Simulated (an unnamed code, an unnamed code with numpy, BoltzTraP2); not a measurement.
## CdCl2: |S| of electrons against n = N_ionised, fitted and tested on a withheld row

The database entry behind the starting cell has ideal inner coordinates that were not refined, so it need not match the best structure at ambient conditions.

System: CdCl2, 1 Cd and 2 Cl in the cell, space group R-3m. Cell as run: a = 6.629, b = 6.629, c = 6.629 Å, angles 33.5, 33.5, 33.5°, 3 atoms. From the study “CdCl2: polar coupling, polarons and model mobilities”.

Method: DFT PBEsol, scalar-relativistic, plane waves, PAW (unnamed code). Settings shared by all rows: cutoff 420 eV. The relaxation-time mobilities include in-scattering, computed again from the inputs after a first pass without it. The continuum model cannot tell whether a carrier traps itself on a few atoms, as holes do in many halides and oxides. Two models stand side by side: the polaron model dresses the carrier and counts polar modes alone, while the relaxation-time model keeps the bare mass and adds acoustic and impurity scattering, so their mobilities need not agree. Hellwarth's formula also reads low where kT is well under the phonon energy, by about 3kT/2ħω. These are closed-form models on parabolic, isotropic bands, good for trends.

Parabolic valleys; elastic rates added, polar scattering with in-scattering (Rode's ladder).

The table, with one value held back:

| n = N_ionised (cm⁻³) | \|S\| of electrons (μV/K) |
| --- | --- |
| 1.000e15 | 952 |
| 1.000e16 | ? |
| 1.000e17 | 562 |
| 1.000e18 | 378 |
| 1.000e19 | 199 |
| 1.000e20 | 66 |

What |S| of electrons should the row at n = N_ionised = 1.000e16 cm⁻³ hold? Fit a suitable law to the other rows.

**Law.** For a non-degenerate semiconductor the Seebeck coefficient moves by (k/e) ln 10 = 198 μV/K for each decade of carriers, a straight line in log10 n. Only rows with |S| over 200 μV/K (a picked bound, near the onset of degeneracy) and past any maximum of |S| are used. In symbols, S = c0 + c1 log10 n, with |S| of electrons in μV/K.

**Fit.** Least squares on 3 rows: the means are 16.6667 for log10 n and 630.667 for the value; the sums about the means are Sxx = 4.66667 and Sxy = -895.333. So c1 = Sxy/Sxx = -191.86 and c0 = 630.667 − c1 × 16.6667 = 3828.29.

| n = N_ionised (cm⁻³) | log10 n | computed | fit | computed − fit |
| --- | --- | --- | --- | --- |
| 1.000e15 | 15 | 952 | 950.4 | 1.6 |
| 1.000e17 | 17 | 562 | 566.7 | -4.7 |
| 1.000e18 | 18 | 378 | 374.8 | 3.2 |

The slope is -192 μV/K a decade, 97 % of the non-degenerate 198.

**Prediction.** At n = N_ionised = 1.000e16 cm⁻³, log10 n = 16, so the law predicts 758.5 μV/K. The computed value is 755 μV/K, 3.5 below the prediction (0.5 % of it). The row lies between fitted rows, so this is an interpolation.

Wall times in the study that this comes from, which may hold more runs than are used here (PBEsol, CdCl2, 3 atoms), all on 2 threads of Intel Xeon Platinum 8259CL at 2.50GHz (Skylake/Cascade Lake), shared host:

| program | run | k-mesh | cutoff | dense mesh | runs | wall time |
| --- | --- | --- | --- | --- | --- | --- |
| unnamed code | SCF | 6×6×6 | 420 eV | – | 1 | 1.7 s |
| unnamed code | cell relaxation | 9×9×9 | 420 eV | – | 2 | 28 to 29 s each |
| unnamed code | SCF, dense-mesh levels and bands, from a saved state | 9×9×9 | 420 eV | 18×18×18 | 1 | 19 s |
| unnamed code | SCF and states at listed k-points, from a saved state | 9×9×9 | 420 eV | – | 1 | 7.4 s |
| BoltzTraP2 | BoltzTraP2 interpolation and integration | – | – | 18×18×18 | 1 | 12 s |
| unnamed code | relaxation of atoms and states at listed k-points | 6×6×6 | 420 eV | – | 6 | 6.5 to 13 s each |
| unnamed code | DFPT phonons | 9×9×9 | 420 eV | – | 1 | 4.7 min |

[Hosts, paths, dates, database ids (printed as entryN), source tags and the programs' standing remarks are cut or masked in the printed files.]
